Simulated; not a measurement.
## Ba_Sn in BaSnF6 (R-3), charge 0

How does the lattice of BaSnF6 (R-3) respond to Ba_Sn at charge 0, and which states lie at the filling edge? The model is a cell of 64 host atoms with 1 Sn taken out and 1 Ba put in.

Main program and level: unnamed code; plane-wave PAW DFT, PBEsol and LDA; relaxation and single points of a defect supercell.

## Step 1: Starting point

The cell holds 64 atoms: 9 Ba, 7 Sn and 48 F. Cell: a = 9.874 Å, b = 9.874 Å, c = 9.874 Å, α = 97.5°, β = 97.5°, γ = 97.5°. It derives from BaSnF6 (space group R-3). Nearest the centre at fractional (0.750, 0.750, 0.750): Ba58 at 0.00 Å, F61 at 1.98 Å, F63 at 1.98 Å, F62 at 1.98 Å, F59 at 1.98 Å, F60 at 1.98 Å, F64 at 1.98 Å, F52 at 3.65 Å.

As a file:

```xyz
64
Lattice="7.4210 4.2845 4.9054 -7.4210 4.2845 4.9054 0.0000 -8.5691 4.9054" Properties=species:S:1:pos:R:3 pbc="T T T"
Ba    0.0000    0.0000    0.0000
Sn    0.0000    0.0000    3.6791
F     0.3280   -1.5173    2.4463
F     1.1500    1.0427    2.4463
F     1.4780   -0.4746    4.9118
F    -1.1500   -1.0427    4.9118
F    -0.3280    1.5173    4.9118
F    -1.4780    0.4746    2.4463
Ba    0.0000   -4.2845    2.4527
Sn    0.0000   -4.2845    6.1318
F     0.3280   -5.8018    4.8990
F     1.1500   -3.2418    4.8990
F     1.4780   -4.7591    7.3646
F    -1.1500   -5.3272    7.3646
F    -0.3280   -2.7673    7.3646
F    -1.4780   -3.8100    4.8990
Ba   -3.7105    2.1423    2.4527
Sn   -3.7105    2.1423    6.1318
F    -3.3825    0.6250    4.8990
F    -2.5605    3.1850    4.8990
F    -2.2325    1.6677    7.3646
F    -4.8605    1.0996    7.3646
F    -4.0385    3.6596    7.3646
F    -5.1885    2.6168    4.8990
Ba   -3.7105   -2.1423    4.9054
Sn   -3.7105   -2.1423    8.5845
F    -3.3825   -3.6596    7.3518
F    -2.5605   -1.0996    7.3518
F    -2.2325   -2.6168    9.8173
F    -4.8605   -3.1850    9.8173
F    -4.0385   -0.6250    9.8173
F    -5.1885   -1.6677    7.3518
Ba    3.7105    2.1423    2.4527
Sn    3.7105    2.1423    6.1318
F     4.0385    0.6250    4.8990
F     4.8605    3.1850    4.8990
F     5.1885    1.6677    7.3646
F     2.5605    1.0996    7.3646
F     3.3825    3.6596    7.3646
F     2.2325    2.6168    4.8990
Ba    3.7105   -2.1423    4.9054
Sn    3.7105   -2.1423    8.5845
F     4.0385   -3.6596    7.3518
F     4.8605   -1.0996    7.3518
F     5.1885   -2.6168    9.8173
F     2.5605   -3.1850    9.8173
F     3.3825   -0.6250    9.8173
F     2.2325   -1.6677    7.3518
Ba    0.0000    4.2845    4.9054
Sn    0.0000    4.2845    8.5845
F     0.3280    2.7673    7.3518
F     1.1500    5.3272    7.3518
F     1.4780    3.8100    9.8173
F    -1.1500    3.2418    9.8173
F    -0.3280    5.8018    9.8173
F    -1.4780    4.7591    7.3518
Ba    0.0000    0.0000    7.3582
Ba    0.0000    0.0000   11.0372
F     0.3280   -1.5173    9.8045
F     1.1500    1.0427    9.8045
F     1.4780   -0.4746   12.2700
F    -1.1500   -1.0427   12.2700
F    -0.3280    1.5173   12.2700
F    -1.4780    0.4746    9.8045
```

Screening for the image-charge correction: ε∞ = (2.44, 2.44, 2.55), ε0 = (10.54, 10.54, 10.08), from a response run on this crystal (DFPT, PBEsol) at that run's own cell.

The cell's shortest repeat is 9.9 Å.

## Step 2: Relaxing the atoms, PBEsol

Random displacements of about 0.05 Å break the site symmetry at the start, so that the relaxation can reach a distorted minimum if there is one. Forces are taken at one point at (¼, ¼, ¼).

q0.relax/input.yaml

```yaml
crystal:
  lattice:
    - [3.71051528, 2.14226698, 2.45272063]
    - [-3.71051528, 2.14226698, 2.45272063]
    - [0.0, -4.28453401, 2.45272058]
  atoms:
    - { symbol: Ba, position: [0.0, 0.0, 0.0] }
    - { symbol: Sn, position: [0.5, 0.5, 0.5] }
    - { symbol: F, position: [0.25862019, 0.17021854, 0.56854978] }
    - { symbol: F, position: [0.56854978, 0.25862019, 0.17021854] }
    - { symbol: F, position: [0.82978146, 0.43145022, 0.74137981] }
    - { symbol: F, position: [0.43145022, 0.74137981, 0.82978146] }
    - { symbol: F, position: [0.74137981, 0.82978146, 0.43145022] }
    - { symbol: F, position: [0.17021854, 0.56854978, 0.25862019] }
  supercell: [2, 2, 2]
  defects: [{ substitution: { at: 57, symbol: Ba } }]
basis:
  ecutwfc: 420
  xc_grid: 2
hamiltonian:
  xc: pbesol
kpoints:
  mp_grid: { grid: [1, 1, 1], shift: [0.25, 0.25, 0.25] }
scf:
  occupations: { method: fixed }
  max_iter: 100
output:
  forces: true
  charged_corrections:
    epsilon: [2.44, 2.44, 2.55]
    static_epsilon: [10.54, 10.54, 10.08]
relax:
  f_tol: 0.02
  max_steps: 80
  random_displacement: { amplitude: 0.05, seed: 6411 }
checkpoint:
  write: "../q0.relax.run"
  compress: false
  write_wavefunctions: true
  write_every: 100000
```

Run with:

```
$ dft run input.yaml --threads 4 --pin off --max-ram 7536MiB --backend cpu --events-out ev --progress --plain --runs-dir out
```

Numbers of over 12 decimals in the logs are rounded to 6 here.

Output:

```text
[... repeated set-up lines and file paths are left out, and long positions are rounded to six places ...]
Engine: dft, aarch64-unknown-linux-gnu
Pseudopotentials: kind: paw
Pseudopotential: Ba, paw, valence charge 10, recommended cutoff 420 eV (normal), Ba.paw
Pseudopotential: Sn, paw, valence charge 14, recommended cutoff 420 eV (normal), Sn.paw
Pseudopotential: F, paw, valence charge 7, recommended cutoff 420 eV (normal), F.paw
Functional definition: PBEsol
  exchange = pbesol_x
  correlation = pbesol_c
Crystal: 64 atoms, lattice volume = 935.830 Å³
Basis set: ecut = 420 eV, 18341 PW (Γ), exchange–correlation on 144×144×144 points (8 copies of the dense FFT grid, shifted against one another)
Bands: 326, of which v1, the nominal top of the filled ones, is band 262 counted from 1 (261 counted from 0)
Symmetry: 1 space group operations
k-points: 1
Non-local potential: Ba, projectors of the file, l = 0: 3, l = 1: 2, l = 2: 2, l = 3: 2
Non-local potential: Sn, projectors of the file, l = 0: 2, l = 1: 2, l = 2: 2, l = 3: 2
Non-local potential: F, projectors of the file, l = 0: 2, l = 1: 2, l = 2: 1
PAW form: soft (Blöchl's): semilocal exchange-correlation on the pseudo side does not see the compensation charge
PAW frozen core: Ba, regenerated for the run's functional, and the local potential with it (the file was generated under x = pbe(κ = 0.804, μ = 0.219515), c = pbe(β = 0.066725))
PAW frozen core: Sn, regenerated for the run's functional, and the local potential with it (the file was generated under x = pbe(κ = 0.804, μ = 0.219515), c = pbe(β = 0.066725))
PAW frozen core: F, regenerated for the run's functional, and the local potential with it (the file was generated under x = pbe(κ = 0.804, μ = 0.219515), c = pbe(β = 0.066725))
PAW one-centre angular grid: Ba, 194 points (default); XC on 64 Gauss nodes
PAW one-centre angular grid: Sn, 590 points (default); XC on 64 Gauss nodes
PAW one-centre angular grid: F, 110 points (default); XC on 64 Gauss nodes
Initial density: superposition of atomic densities (neutral atoms: chi_scale 0, normalization atom), corrected by the library's trained network
Initial wavefunctions: pseudopotential atomic-orbital guess
Functional: x = pbesol(κ = 0.804, μ = 0.123457), c = pbesol(β = 0.046)
SCF iter   1: F=—  HF=-132888.132375 eV  |F-HF|=—  |Δ(HF+E_count)|=         —  Δρ=1.82e-2  dr2=1.72e0  ethr=1.77e-3  ⟨swp⟩=4.0  Hψ=1079  notcnv=0  defer=60
preconditioner: auto → Resta (q_TF=auto, 2.477 Å⁻¹)  ε∞=3.3  [insulator: Δε(μ)=0.450 eV  Ē_g=18.221 eV  n_scr=224 (ndim 8)  ℏωp=27.8 eV  f_vac=0.061  ε∞_Penn≈3.3]
SCF iter   2: F=—  HF=-132887.645264 eV  |F-HF|=—  |Δ(HF+E_count)|=   4.87e-1  Δρ=8.71e-3  dr2=4.24e-1  ethr=3.29e-4  ⟨swp⟩=3.0  Hψ=615  notcnv=0  defer=62
SCF iter   3: F=—  HF=-132887.783774 eV  |F-HF|=—  |Δ(HF+E_count)|=   1.39e-1  Δρ=1.90e-2  dr2=2.43e0  ethr=8.08e-5  ⟨swp⟩=3.0  Hψ=535  notcnv=0  defer=62  recentre
SCF iter   4: F=—  HF=-132887.599347 eV  |F-HF|=—  |Δ(HF+E_count)|=   1.84e-1  Δρ=8.66e-3  dr2=5.03e-1  ethr=8.08e-5  ⟨swp⟩=3.0  Hψ=534  notcnv=0  defer=61
SCF iter   5: F=—  HF=-132887.589356 eV  |F-HF|=—  |Δ(HF+E_count)|=   9.99e-3  Δρ=8.55e-3  dr2=4.82e-1  ethr=8.08e-5  ⟨swp⟩=3.0  Hψ=466  notcnv=0  defer=56
SCF iter   6: F=—  HF=-132887.562307 eV  |F-HF|=—  |Δ(HF+E_count)|=   2.70e-2  Δρ=3.01e-3  dr2=5.90e-2  ethr=8.08e-5  ⟨swp⟩=2.0  Hψ=271  notcnv=0  defer=56
SCF iter   7: F=—  HF=-132887.572491 eV  |F-HF|=—  |Δ(HF+E_count)|=   1.02e-2  Δρ=1.34e-2  dr2=1.21e0  ethr=1.13e-5  ⟨swp⟩=3.0  Hψ=535  notcnv=0  defer=62  recentre
SCF iter   8: F=—  HF=-132887.557248 eV  |F-HF|=—  |Δ(HF+E_count)|=   1.52e-2  Δρ=2.37e-3  dr2=3.83e-2  ethr=1.13e-5  ⟨swp⟩=3.0  Hψ=534  notcnv=0  defer=56
SCF iter   9: F=—  HF=-132887.557558 eV  |F-HF|=—  |Δ(HF+E_count)|=   3.10e-4  Δρ=2.63e-3  dr2=4.44e-2  ethr=7.31e-6  ⟨swp⟩=2.0  Hψ=273  notcnv=0  defer=56
SCF iter  10: F=—  HF=-132887.556432 eV  |F-HF|=—  |Δ(HF+E_count)|=   1.13e-3  Δρ=1.23e-3  dr2=9.71e-3  ethr=7.31e-6  ⟨swp⟩=1.0  Hψ=270  notcnv=0  defer=56
SCF iter  11: F=—  HF=-132887.556656 eV  |F-HF|=—  |Δ(HF+E_count)|=   2.24e-4  Δρ=3.61e-4  dr2=8.42e-4  ethr=1.85e-6  ⟨swp⟩=1.0  Hψ=270  notcnv=0  defer=56
SCF iter  12: F=—  HF=-132887.556625 eV  |F-HF|=—  |Δ(HF+E_count)|=   3.11e-5  Δρ=8.09e-5  dr2=4.04e-5  ethr=1.61e-7  ⟨swp⟩=2.0  Hψ=272  notcnv=0  defer=56
SCF iter  13: F=—  HF=-132887.556626 eV  |F-HF|=—  |Δ(HF+E_count)|=   8.09e-7  Δρ=1.54e-4  dr2=1.65e-4  ethr=7.71e-9  ⟨swp⟩=2.0  Hψ=532  notcnv=0  defer=56
SCF iter  14: F=—  HF=-132887.556622 eV  |F-HF|=—  |Δ(HF+E_count)|=   3.96e-6  Δρ=7.27e-5  dr2=3.54e-5  ethr=7.71e-9  ⟨swp⟩=2.0  Hψ=532  notcnv=0  defer=56
SCF iter  15: F=—  HF=-132887.556621 eV  |F-HF|=—  |Δ(HF+E_count)|=   3.77e-7  Δρ=9.01e-5  dr2=5.23e-5  ethr=6.76e-9  ⟨swp⟩=2.0  Hψ=272  notcnv=0  defer=56
SCF iter  16: F=-132887.556616 eV  HF=-132887.556620 eV  |F-HF|=3.93e-6  |Δ(HF+E_count)|=   9.87e-7  Δρ=2.76e-5  dr2=4.70e-6  ethr=1.91e-9  ⟨swp⟩=2.0  Hψ=862  notcnv=0
SCF 1 converged in 16 iterations: F = -132887.556616 eV  dr2 = 4.70e-6
  greatest PAW one-centre occupation: 0.998 electrons in one spin orbital (limit 2), on the Sn atom at site 1 (counted from 0), in its partial waves of l = 2
relax step   1: F+E_penalty+E_count = -132887.55661645 eV  Δ(F+E_penalty+E_count) = +0.000e0 eV  max|allowed force component| = 4.630e0 eV/Å  Δτ_max = 0.0000 Å  (16 SCF iters, dr2 threshold 1.00e-5 eV, accepted)
[... the SCF cycles and remarks between the steps are left out from here to the last step ...]
relax step   2: F+E_penalty+E_count = -132891.69809615 eV  Δ(F+E_penalty+E_count) = -4.141e0 eV  max|allowed force component| = 1.703e0 eV/Å  Δτ_max = 0.1945 Å  (9 SCF iters, dr2 threshold 1.00e-4 eV, accepted)
relax step   3: F+E_penalty+E_count = -132892.89348041 eV  Δ(F+E_penalty+E_count) = -1.195e0 eV  max|allowed force component| = 4.605e-1 eV/Å  Δτ_max = 0.2000 Å  (9 SCF iters, dr2 threshold 1.00e-4 eV, accepted)
relax step   4: F+E_penalty+E_count = -132893.00644577 eV  Δ(F+E_penalty+E_count) = -1.130e-1 eV  max|allowed force component| = 6.829e-2 eV/Å  Δτ_max = 0.0999 Å  (11 SCF iters, dr2 threshold 1.55e-5 eV, accepted)
SCF iter   1: F=—  HF=-132893.012760 eV  |F-HF|=—  |Δ(HF+E_count)|=         —  Δρ=1.48e-3  dr2=8.49e-3  ethr=1.32e-5  ⟨swp⟩=5.0  Hψ=683  notcnv=0  defer=62
SCF iter   2: F=—  HF=-132893.010676 eV  |F-HF|=—  |Δ(HF+E_count)|=   2.08e-3  Δρ=7.48e-4  dr2=2.39e-3  ethr=1.62e-6  ⟨swp⟩=3.0  Hψ=562  notcnv=0  defer=62
SCF iter   3: F=—  HF=-132893.011170 eV  |F-HF|=—  |Δ(HF+E_count)|=   4.94e-4  Δρ=1.26e-3  dr2=1.30e-2  ethr=4.56e-7  ⟨swp⟩=2.0  Hψ=482  notcnv=0  defer=56  recentre
SCF iter   4: F=—  HF=-132893.010415 eV  |F-HF|=—  |Δ(HF+E_count)|=   7.55e-4  Δρ=7.09e-4  dr2=4.10e-3  ethr=4.56e-7  ⟨swp⟩=2.0  Hψ=482  notcnv=0  defer=56
SCF iter   5: F=—  HF=-132893.010185 eV  |F-HF|=—  |Δ(HF+E_count)|=   2.30e-4  Δρ=1.08e-4  dr2=6.13e-5  ethr=4.56e-7  ⟨swp⟩=2.0  Hψ=279  notcnv=0  defer=56
SCF iter   6: F=—  HF=-132893.010784 eV  |F-HF|=—  |Δ(HF+E_count)|=   5.99e-4  Δρ=6.18e-5  dr2=2.99e-5  ethr=1.17e-8  ⟨swp⟩=2.0  Hψ=481  notcnv=0  defer=56
SCF iter   7: F=—  HF=-132893.010783 eV  |F-HF|=—  |Δ(HF+E_count)|=   7.35e-7  Δρ=4.11e-5  dr2=1.41e-5  ethr=5.71e-9  ⟨swp⟩=2.0  Hψ=481  notcnv=0  defer=56
SCF iter   8: F=—  HF=-132893.010783 eV  |F-HF|=—  |Δ(HF+E_count)|=   3.81e-7  Δρ=3.29e-5  dr2=8.75e-6  ethr=2.69e-9  ⟨swp⟩=2.0  Hψ=477  notcnv=0  defer=56
SCF iter   9: F=—  HF=-132893.010782 eV  |F-HF|=—  |Δ(HF+E_count)|=   4.34e-7  Δρ=1.03e-5  dr2=4.92e-7  ethr=1.67e-9  ⟨swp⟩=2.0  Hψ=273  notcnv=0  defer=56
SCF iter  10: F=—  HF=-132893.010783 eV  |F-HF|=—  |Δ(HF+E_count)|=   2.80e-7  Δρ=6.88e-6  dr2=3.12e-7  ethr=9.39e-11  ⟨swp⟩=2.0  Hψ=481  notcnv=0  defer=56
SCF iter  11: F=-132893.010783 eV  HF=-132893.010783 eV  |F-HF|=2.13e-8  |Δ(HF+E_count)|=   3.99e-8  Δρ=3.33e-6  dr2=6.96e-8  ethr=1.91e-11  ⟨swp⟩=2.0  Hψ=1073  notcnv=0
SCF 5 converged in 11 iterations: F = -132893.010783 eV  dr2 = 6.96e-8
relax step   5: F+E_penalty+E_count = -132893.01078265 eV  Δ(F+E_penalty+E_count) = -4.337e-3 eV  max|allowed force component| = 1.070e-2 eV/Å  Δτ_max = 0.0158 Å  (11 SCF iters, accepted)
NSCF: frozen V_eff on 1 k-points
the band table was solved once a step of the walk had ended and its energy, with any forces and stress, was formed, with the checks that follow a solve (1476 applications of the Hamiltonian). They found nothing against the state; [...]
SCF converged after 11 iterations
Free energy (F): -132893.010783 eV
Harris-Foulkes:  -132893.010783 eV  (|F-HF|=2.13e-8)
Internal energy: -132893.010783 eV  (E = F + TS)
E sigma→0 (E₀):  -132893.010783 eV
Fermi energy:    3.606088 eV
--- Per-component energies (eV) ---
  E_band       = -2653.586580
  E_kinetic    = 12733.149521
  E_local      = -39189.632691  (includes V_loc(G=0)·N_el)
  E_nonlocal   = 3876.491420
  E_hartree    = 16389.341749
  E_xc         = -7905.422751
  E_vxc        = -6740.251542  (∫ρ·V_xc dr)
  E_paw        = -84103.256115  (= ΣΔE_a)
  E_vpaw       = -6112.125865  (= ΣTr[D̂ρ^β])
  E_aug_tail   = 0.097049  (compensation charges beyond the density's cutoff)
  E_ewald      = -34699.172987
  E_core_change = 5.394023  (= ΣΔE_core)
  E_smearing   = -0.000000  (= −TS)
  E_closure    = 0.000000  (closes the sum)
  Σ components = -132893.010783   (vs F -132893.010783, Δ=0.00e0)
--- Forces (eV/Å), atoms counted from 1 ---
  atom   1  Ba    -0.00452791     0.00189072    -0.01070253
  atom   2  Sn     0.00097357    -0.00167397    -0.00222434
  [... 29 atoms left out ...]
  atom  32  F      0.00153518     0.00098361    -0.00124349
  [... 10 atoms left out ...]
  atom  43  F     -0.00043373    -0.00262335    -0.00237384
  [... 8 atoms left out ...]
  atom  52  F      0.00074276    -0.00212090    -0.00044573
  [... 5 atoms left out ...]
  atom  58  Ba     0.00121293     0.00285387     0.00202866
  atom  59  F     -0.00088530     0.00117060     0.00220147
  atom  60  F     -0.00077649     0.00144982    -0.00258713
  atom  61  F      0.00070563     0.00008316    -0.00107519
  atom  62  F     -0.00015710    -0.00213787     0.00051476
  atom  63  F     -0.00016787    -0.00101854     0.00286922
  atom  64  F      0.00005111    -0.00353821    -0.00160255
  max |Σ_I F_I| component: 1.07e-4 eV/Å
--- Band table (eV) ---
  k-point 0: bands = ["-19.6082", "-19.5550", "-19.5547", "-19.5380", [... 318 left out ...] "14.8277", "14.9327", "14.9332", "15.1362"]
--- Relaxed structure (5 steps of the walk, 5 accepted, 0 SCFs on fresh bases) ---
  F+E_penalty+E_count = -132893.01078265 eV   max|allowed force component| = 1.070e-2 eV/Å
  atoms:
    - { symbol: Ba, position: [0.007981, 0.007100, 0.006800] }
    - { symbol: Sn, position: [0.250632, 0.250123, 0.250010] }
    [... 29 atoms left out ...]
    - { symbol: F, position: [0.079771, 0.783625, 0.635730] }
    [... 10 atoms left out ...]
    - { symbol: F, position: [0.636545, 0.078906, 0.783470] }
    [... 8 atoms left out ...]
    - { symbol: F, position: [0.783957, 0.635994, 0.078481] }
    [... 5 atoms left out ...]
    - { symbol: Ba, position: [0.750259, 0.749866, 0.750539] }
    - { symbol: F, position: [0.604074, 0.549751, 0.759162] }
    - { symbol: F, position: [0.760494, 0.603962, 0.550337] }
    - { symbol: F, position: [0.950696, 0.740552, 0.896266] }
    - { symbol: F, position: [0.741469, 0.896669, 0.950124] }
    - { symbol: F, position: [0.896707, 0.949677, 0.740195] }
    - { symbol: F, position: [0.550823, 0.759573, 0.603457] }
```

Run time: 83 s. Hardware: 4 threads of Arm Neoverse V2, shared host; peak memory 2 GiB.

Step by step:

```tsv
step	energy less that of the first step (eV)	largest force component (eV/Å)
1	0.0000	4.6296
2	-4.1415	1.7030
3	-5.3369	0.4605
4	-5.4498	0.0683
5	-5.4542	0.0107
```

The atoms that moved most (Å, from the sites as typed, ahead of the random displacement, the mean shift of all atoms taken out):

```tsv
atom	dx	dy	dz	length
F59	0.070	-0.049	-0.424	0.432
F62	-0.006	-0.085	0.423	0.432
F61	0.077	0.036	0.420	0.428
F64	-0.076	-0.036	-0.419	0.428
F63	-0.070	0.047	0.415	0.424
F60	0.007	0.083	-0.415	0.423
F48	0.050	-0.068	-0.078	0.115
F30	0.083	0.008	0.079	0.115
```

The largest force component ends at 0.0107 eV/Å, within the tolerance of 0.02 eV/Å. The energy fell by 5.45 eV, counted from the randomly displaced start.

Neighbours of Ba58 at the end:

```tsv
atom	distance (Å)
F62	2.308
F59	2.309
F61	2.310
F64	2.311
F60	2.312
F63	2.312
F52	3.553
F29	3.554
F43	3.562
F47	3.564
F32	3.571
F54	3.573
```

(Part 1 of 2 ends here.)

[Logs are printed without paths, hosts, clocks, repeated set-up lines and the standing remarks that a program may print on its own settings, such as how far it seeks lower states.]

[Hosts, paths, dates, database ids (printed as entryN), source tags and the programs' standing remarks are cut or masked in the printed files.]

[A defect's name tells the site on which it was built; relaxed atoms can leave that site.]

[For some hosts the program warned that the k-mesh of the response run may be too coarse for force constants and the static dielectric constant; such warnings are not shown here.]
